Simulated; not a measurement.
# Magnetic state of BaIrO3 from several starts

Does BaIrO3 prefer parallel or opposed moments?

Program: an electronic-structure code. Level of theory: PBEsol with U = 2 eV on Ir d; plane-wave spin-polarised DFT, collinear, default PAW files, self-consistent single point. Results are calculated unless marked as measured.

## 1. The starting structure

The structure is monoclinic, space group C2/m (No. 12). The conventional cell has a = 10.126 Å, b = 5.792 Å, c = 14.974 Å, α = 90.00°, β = 103.39°, γ = 90.00°. Nearest to Ba lie 12 O at 2.74 to 3.17 Å. Nearest to Ba lie 12 O at 2.67 to 3.30 Å. Nearest to Ba lie 11 O at 2.75 to 3.10 Å. Nearest to Ir lie 6 O at 2.02 to 2.07 Å. Nearest to Ir lie 6 O at 2.04 to 2.05 Å. Nearest to Ir lie 6 O at 2.02 to 2.05 Å. Farther neighbours and most contacts between anions are not listed.

## 2. Order 1, typed as ferro ++++++

The density is converged from the given moments; the state reached depends on that start.

All moments start parallel, the simplest order.

Contents of input.yaml:

```yaml
crystal:
  lattice:
    - [5.0628900616, -2.89622232, 0.0]
    - [5.0628900616, 2.89622232, 0.0]
    - [-3.4665001646, 0.0, 14.5675818068]
  atoms:
    - { symbol: Ba, position: [0.76975939, 0.76975939, 0.24907709] }
    - { symbol: Ba, position: [0.23024061, 0.23024061, 0.75092291] }
    - { symbol: Ba, position: [0.36606366, 0.36606366, 0.07416214] }
    - { symbol: Ba, position: [0.63393634, 0.63393634, 0.92583786] }
    - { symbol: Ba, position: [0.14721955, 0.14721955, 0.4234842] }
    - { symbol: Ba, position: [0.85278045, 0.85278045, 0.5765158] }
    - { symbol: Ir, position: [0.0766914, 0.0766914, 0.17448622], spin: 1.0 }
    - { symbol: Ir, position: [0.9233086, 0.9233086, 0.82551378], spin: 1.0 }
    - { symbol: Ir, position: [0.0, 0.0, 0.0], spin: 1.0 }
    - { symbol: Ir, position: [0.46179753, 0.46179753, 0.32570752], spin: 1.0 }
    - { symbol: Ir, position: [0.53820247, 0.53820247, 0.67429248], spin: 1.0 }
    - { symbol: Ir, position: [0.5, 0.5, 0.5], spin: 1.0 }
    - { symbol: O, position: [0.28325344, 0.28325344, 0.23066372] }
    - { symbol: O, position: [0.71674656, 0.71674656, 0.76933628] }
    - { symbol: O, position: [0.29386495, 0.79579779, 0.26120059] }
    - { symbol: O, position: [0.20420221, 0.70613505, 0.73879941] }
    - { symbol: O, position: [0.70613505, 0.20420221, 0.73879941] }
    - { symbol: O, position: [0.79579779, 0.29386495, 0.26120059] }
    - { symbol: O, position: [0.8845152, 0.8845152, 0.09551532] }
    - { symbol: O, position: [0.1154848, 0.1154848, 0.90448468] }
    - { symbol: O, position: [0.35361223, 0.87335655, 0.08392461] }
    - { symbol: O, position: [0.12664345, 0.64638777, 0.91607539] }
    - { symbol: O, position: [0.64638777, 0.12664345, 0.91607539] }
    - { symbol: O, position: [0.87335655, 0.35361223, 0.08392461] }
    - { symbol: O, position: [0.6297733, 0.16455275, 0.40679417] }
    - { symbol: O, position: [0.83544725, 0.3702267, 0.59320583] }
    - { symbol: O, position: [0.3702267, 0.83544725, 0.59320583] }
    - { symbol: O, position: [0.16455275, 0.6297733, 0.40679417] }
    - { symbol: O, position: [0.64178671, 0.64178671, 0.42298494] }
    - { symbol: O, position: [0.35821329, 0.35821329, 0.57701506] }
magnetization:
  spin_polarized: true
kpoints:
  mp_grid: { grid: [6, 6, 2] }
hamiltonian:
  xc: pbesol
  hubbard:
    sites: [{ species: Ir, l: d, u_eff: 2.0 }]
    projectors: ortho-atomic
scf:
  occupations: { method: fermi_dirac, width: 0.05 }
checkpoint:
  write: ground.run
  compress: false
  write_wavefunctions: false
  write_every: 100000
```

Started as:

```sh
$ dft run input.yaml --threads 32 --pin off --max-ram 92160MiB --backend cuda --events-out ev --progress --plain --runs-dir out --max-vram 78GiB
```

Numbers of over 12 decimals in the logs are rounded to 6 here.

Output:

```text
Engine: dft, aarch64-unknown-linux-gnu
Pseudopotentials: kind: paw
Pseudopotential: Ba, paw, valence charge 10, recommended cutoff 420 eV (normal), Ba.paw
Pseudopotential: Ir, paw, valence charge 17, recommended cutoff 420 eV (normal), Ir.paw
Pseudopotential: O, paw, valence charge 6, recommended cutoff 420 eV (normal), O.paw
Functional definition: PBEsol
  exchange = pbesol_x
  correlation = pbesol_c
concurrent solve slots: 26 of 32 are kept, ahead of what memory takes: no pass of the eigensolver takes more rounds on 26
[...]
Crystal: 30 atoms, lattice volume = 427.216 Å³
Basis set: ecut = 420 eV, 8365 PW (Γ)
Bands: 168, of which v1, the nominal top of the filled ones, is band 135 counted from 1 (134 counted from 0)
Symmetry: 4 space group operations
Space group: C2/m (ITA 12), of the structure as read, at distance tolerance 7.5e-5 Å
Magnetic group: BNS 12.58 (UNI 65), of the structure as read, at distance tolerance 7.5e-5 Å
k-points: 26 of 72
Non-local potential: Ba, projectors of the file, l = 0: 3, l = 1: 2, l = 2: 2, l = 3: 2
Non-local potential: Ir, projectors of the file, l = 0: 3, l = 1: 2, l = 2: 2, l = 3: 1
Non-local potential: O, projectors of the file, l = 0: 2, l = 1: 2, l = 2: 1
PAW form: soft (Blöchl's): semilocal exchange-correlation on the pseudo side does not see the compensation charge
PAW frozen core: Ba, regenerated for the run's functional, and the local potential with it (the file was generated under x = pbe(κ = 0.804, μ = 0.219515), c = pbe(β = 0.066725))
PAW frozen core: Ir, regenerated for the run's functional, and the local potential with it (the file was generated under x = pbe(κ = 0.804, μ = 0.219515), c = pbe(β = 0.066725))
PAW frozen core: O, regenerated for the run's functional, and the local potential with it (the file was generated under x = pbe(κ = 0.804, μ = 0.219515), c = pbe(β = 0.066725))
PAW one-centre angular grid: Ba, 194 points (default); XC on 64 Gauss nodes
PAW one-centre angular grid: Ir, 590 points (default); XC on 64 Gauss nodes
PAW one-centre angular grid: O, 110 points (default); XC on 64 Gauss nodes
Initial density: superposition of atomic densities (chi_scale 0.1, normalization cell, long waves kept (reshape's long-wave potential 0.10 eV rms))
Starting moments: Σ|m| = 6 μB on 6 of 30 sites
Initial wavefunctions: pseudopotential atomic-orbital guess
[...]
Functional: x = pbesol(κ = 0.804, μ = 0.123457), c = pbesol(β = 0.046)
SCF iter   1: F=—  HF=-116066.922379 eV  |F-HF|=—  |Δ(HF+E_count)|=         —  Δρ=5.11e-2 (↑5.11e-2 ↓4.38e-2)  dr2=3.50e1  dr2_m=1.46e0  M=2.466 μB ∫|m|=3.084 μB  β_m=0.30  ethr=3.10e-3  ⟨swp⟩=7.3  Hψ=38509  notcnv=0  defer=272
preconditioner: auto → Kerker (q_TF=auto, 2.527 Å⁻¹)  [metal: Δε(μ)=0.004 eV  Ē_g=11.346 eV  σ=0.050 eV  W_gap=0.02  n_scr=124 (ndim 8)  ℏωp=26.0 eV  f_vac=0.000  D(μ)=10.06/eV (n_scr^D=56)]
spin=Collinear: Kerker preconditioning applied to the charge; magnetization (m = ρ↑ − ρ↓) channel mixes plain (no charge-response kernel on spin).
SCF iter   2: F=—  HF=-116064.063763 eV  |F-HF|=—  |Δ(HF+E_count)|=    2.86e0  Δρ=3.61e-2 (↑3.61e-2 ↓2.87e-2)  dr2=1.88e1  dr2_m=8.76e-1  M=2.185 μB ∫|m|=2.704 μB  β_m=0.30  ethr=3.10e-3  ⟨swp⟩=2.6  Hψ=12486  notcnv=0  defer=1150
[...]
SCF iter   9: F=—  HF=-116060.289506 eV  |F-HF|=—  |Δ(HF+E_count)|=   2.21e-2  Δρ=2.51e-3 (↑2.39e-3 ↓2.51e-3)  dr2=4.89e-3  dr2_m=2.31e-2  M=2.119 μB ∫|m|=2.218 μB  β_m=0.30  ethr=2.72e-6  ⟨swp⟩=2.0  Hψ=9629  notcnv=0  defer=1329
Mixer restart at iter 9: flushing history
spin-set hold released at iteration 9 (site moments contracting): the magnetisation degrees of freedom join the quasi-Newton model from the next iteration; the mixer history was flushed
SCF iter  10: F=—  HF=-116060.302284 eV  |F-HF|=—  |Δ(HF+E_count)|=   1.28e-2  Δρ=1.98e-3 (↑1.98e-3 ↓1.95e-3)  dr2=3.83e-3  dr2_m=1.48e-2  M=2.079 μB ∫|m|=2.168 μB  β_m=0.63  ethr=1.81e-6  ⟨swp⟩=1.7  Hψ=9416  notcnv=0  defer=1329
[...]
SCF iter  22: F=-116060.321866 eV  HF=-116060.321866 eV  |F-HF|=2.42e-9  |Δ(HF+E_count)|=   2.76e-9  Δρ=4.63e-7 (↑3.63e-7 ↓4.63e-7)  dr2=3.32e-9  dr2_m=3.47e-10  M=1.870 μB ∫|m|=1.963 μB  ethr=1.56e-11  ⟨swp⟩=1.3  Hψ=20085  notcnv=0
SCF 1 converged in 22 iterations: F = -116060.321866 eV  dr2 = 3.32e-9
  greatest PAW one-centre occupation: 1.000 electrons in one spin orbital (limit 2), on the Ir atom at site 10 (counted from 0), in its partial waves of l = 0
concurrent solve slots: 26 of 32 are kept, ahead of what memory takes: no pass of the eigensolver takes more rounds on 26
[...]
Starting moments: Σ|m| = 18 μB on 6 of 30 sites
[...]
SCF iter   1: F=—  HF=-116060.458382 eV  |F-HF|=—  |Δ(HF+E_count)|=         —  Δρ=7.86e-2 (↑7.86e-2 ↓6.50e-2)  dr2=3.67e1  dr2_m=1.32e1  M=6.014 μB ∫|m|=8.002 μB  β_m=0.30  ethr=3.10e-3  ⟨swp⟩=9.0  Hψ=41071  notcnv=0  defer=56
preconditioner: auto → Kerker (q_TF=auto, 2.527 Å⁻¹)  [metal: Δε(μ)=0.007 eV  Ē_g=11.417 eV  σ=0.050 eV  W_gap=0.03  n_scr=124 (ndim 8)  ℏωp=26.0 eV  f_vac=0.000  D(μ)=7.67/eV (n_scr^D=44)]
spin=Collinear: Kerker preconditioning applied to the charge; magnetization (m = ρ↑ − ρ↓) channel mixes plain (no charge-response kernel on spin).
SCF iter   2: F=—  HF=-116059.931976 eV  |F-HF|=—  |Δ(HF+E_count)|=   5.26e-1  Δρ=5.68e-2 (↑5.68e-2 ↓4.51e-2)  dr2=1.86e1  dr2_m=7.18e0  M=5.987 μB ∫|m|=7.320 μB  β_m=0.30  ethr=3.10e-3  ⟨swp⟩=3.1  Hψ=13550  notcnv=0  defer=967
[...]
SCF iter   9: F=—  HF=-116059.938394 eV  |F-HF|=—  |Δ(HF+E_count)|=   1.40e-1  Δρ=8.86e-3 (↑8.45e-3 ↓8.86e-3)  dr2=1.40e-2  dr2_m=2.91e-1  M=3.685 μB ∫|m|=3.935 μB  β_m=0.30  ethr=9.95e-6  ⟨swp⟩=2.2  Hψ=15466  notcnv=0  defer=1029
Mixer restart at iter 9: flushing history
spin-set hold released at iteration 9 (site moments contracting): the magnetisation degrees of freedom join the quasi-Newton model from the next iteration; the mixer history was flushed
SCF iter  10: F=—  HF=-116060.040893 eV  |F-HF|=—  |Δ(HF+E_count)|=   1.02e-1  Δρ=7.86e-3 (↑7.86e-3 ↓7.58e-3)  dr2=1.67e-2  dr2_m=2.28e-1  M=3.279 μB ∫|m|=3.511 μB  β_m=0.65  ethr=5.20e-6  ⟨swp⟩=2.1  Hψ=11504  notcnv=0  defer=1029
SCF iter  11: F=—  HF=-116060.267561 eV  |F-HF|=—  |Δ(HF+E_count)|=   2.27e-1  Δρ=4.11e-3 (↑4.11e-3 ↓3.54e-3)  dr2=4.32e-2  dr2_m=4.76e-2  M=2.407 μB ∫|m|=2.541 μB  β_m=0.82  ethr=5.20e-6  ⟨swp⟩=2.9  Hψ=19180  notcnv=0  defer=1052
SCF iter  12: F=—  HF=-116060.320276 eV  |F-HF|=—  |Δ(HF+E_count)|=   5.27e-2  Δρ=1.57e-3 (↑1.15e-3 ↓1.57e-3)  dr2=2.37e-2  dr2_m=3.47e-3  M=1.869 μB ∫|m|=1.929 μB  β_m=0.79  ethr=5.20e-6  ⟨swp⟩=3.0  Hψ=18112  notcnv=0  defer=1066
SCF iter  13: F=—  HF=-116060.320813 eV  |F-HF|=—  |Δ(HF+E_count)|=   5.37e-4  Δρ=6.54e-4 (↑6.54e-4 ↓4.62e-4)  dr2=4.87e-3  dr2_m=7.55e-4  M=1.903 μB ∫|m|=1.964 μB  β_m=0.85  ethr=5.20e-6  ⟨swp⟩=2.1  Hψ=15414  notcnv=0  defer=1066
SCF iter  14: F=—  HF=-116060.322287 eV  |F-HF|=—  |Δ(HF+E_count)|=   1.47e-3  Δρ=3.56e-4 (↑2.80e-4 ↓3.56e-4)  dr2=7.41e-4  dr2_m=2.99e-4  M=1.903 μB ∫|m|=1.966 μB  β_m=0.92  ethr=1.80e-6  ⟨swp⟩=2.2  Hψ=12566  notcnv=0  defer=1066
[...]
iter 24 did not close the SCF: its close was put off for a magnetic moment that had not settled (scf_convergence_deferred on its scf_iter line)
SCF iter  24: F=-116060.321866 eV  HF=-116060.321866 eV  |F-HF|=1.45e-8  |Δ(HF+E_count)|=   4.39e-9  Δρ=1.20e-6 (↑7.59e-7 ↓1.20e-6)  dr2=1.75e-8  dr2_m=1.59e-9  M=1.870 μB ∫|m|=1.963 μB  β_m=0.80  ethr=3.63e-11  ⟨swp⟩=1.6  Hψ=19309  notcnv=0
SCF iter  25: F=-116060.321866 eV  HF=-116060.321866 eV  |F-HF|=5.38e-9  |Δ(HF+E_count)|=  2.91e-10  Δρ=5.48e-7 (↑5.48e-7 ↓4.60e-7)  dr2=6.03e-9  dr2_m=2.51e-10  M=1.870 μB ∫|m|=1.963 μB  ethr=6.48e-12  ⟨swp⟩=2.0  Hψ=21819  notcnv=0
SCF 2 converged in 25 iterations: F = -116060.321866 eV  dr2 = 6.03e-9
SCF converged after 22 iterations
Magnetization: 1.8700 μB (135.9350 up, 134.0650 down)
Absolute magnetization: 1.9651 μB (∫|ρ↑−ρ↓|, with the PAW one-centre terms)
Spin contamination: 0.0219 ħ² per cell (⟨S²⟩ above its minimum at these occupations)
Per-site moments (μB) at R_I (Å): [(0.00288286, 1.131559), (0.00288286, 1.131559), (0.0019055, 1.099524), (0.0019055, 1.099524), (0.00243309, 1.135381), (0.00243309, 1.135381), (0.151945, 0.831671), (0.151945, 0.831671), (0.027319, 0.841932), (0.175049, 0.833825), (0.175049, 0.833825), (0.035558, 0.841117), (0.049899, 0.835529), (0.049899, 0.835529), (0.082524, 0.831671), (0.082524211 [...]
Free energy (F): -116060.321866 eV
Harris-Foulkes:  -116060.321866 eV  (|F-HF|=2.42e-9)
Internal energy: -116060.220680 eV  (E = F + TS)
E sigma→0 (E₀):  -116060.271273 eV
Entropy (-TS):   -0.101186 eV (-3.373 meV/atom)
Fermi energy:    11.917431 eV
--- Per-component energies (eV) ---
  E_band       = -1623.575163
  E_kinetic    = 7874.010883
  E_local      = -22055.257364  (includes V_loc(G=0)·N_el)
  E_nonlocal   = 1675.615378
  E_hartree    = 8725.850000
  E_xc         = -3905.213249
  E_vxc        = -4286.287704  (∫ρ·V_xc dr)
  E_hubbard    = 9.195162  (on-site DFT+U / exact-exchange correction)
  E_vhub       = -24.585627  (the Hubbard potential's part of the band-sum identity)
  E_paw        = -88108.108162  (= ΣΔE_a)
  E_vpaw       = -2258.814182  (= ΣTr[D̂ρ^β])
  E_aug_tail   = 0.043929  (compensation charges beyond the density's cutoff)
  E_ewald      = -20279.492746
  E_core_change = 3.135490  (= ΣΔE_core)
  E_smearing   = -0.101186  (= −TS)
  E_closure    = 0.000000  (closes the sum)
  Σ components = -116060.321866   (vs F -116060.321866, Δ=0.00e0)
Occupation matrices written to <dir>
```

Wall time 9 s (1 × NVIDIA GB200 with 32 threads of Arm Neoverse V2, shared host); peak memory 1.6 GiB; 2.3 min of CPU time.

The column dr2 measures how far the density is from self-consistency, as an energy; F and HF (Harris–Foulkes) agree once it is small.

Site moment by element, in μB:

```
element  atoms   mean  spread (r.m.s.)  least  largest
     Ba      6  0.002            0.000  0.002    0.003
     Ir      6  0.119            0.063  0.027    0.175
      O     18  0.044            0.022  0.017    0.083
```

The atoms farthest from the mean of their element:

```
atom         x, y, z (Å)  site moment (μB)
 Ir9    0.00, 0.00, 0.00             0.027
Ir12    3.33, 0.00, 7.28             0.036
Ir11    3.11, 0.00, 9.82             0.175
Ir10    3.55, 0.00, 4.74             0.175
 O15    4.61, 1.45, 3.81             0.083
 O16   2.05, 1.45, 10.76             0.083
 O18   4.61, -1.45, 3.81             0.083
 O17  2.05, -1.45, 10.76             0.083
```

The run ends ferromagnetic, with moments up to 0.175 μB; some typed moments fell under 0.15 μB.

(Part 1 of 3 ends here.)

[Logs and program files are shortened in this print: banners, set-up blocks, solver, clock and traceback lines can be left out without a mark of their own.]

[Logs are printed without paths, hosts, clocks, repeated set-up lines and the standing remarks that a program may print on its own settings, such as how far it seeks lower states.]

[Hosts, paths, dates, database ids (printed as entryN), source tags and the programs' standing remarks are cut or masked in the printed files.]

[Where a cell is said to come from a database of computed structures, the database is the Materials Project.]
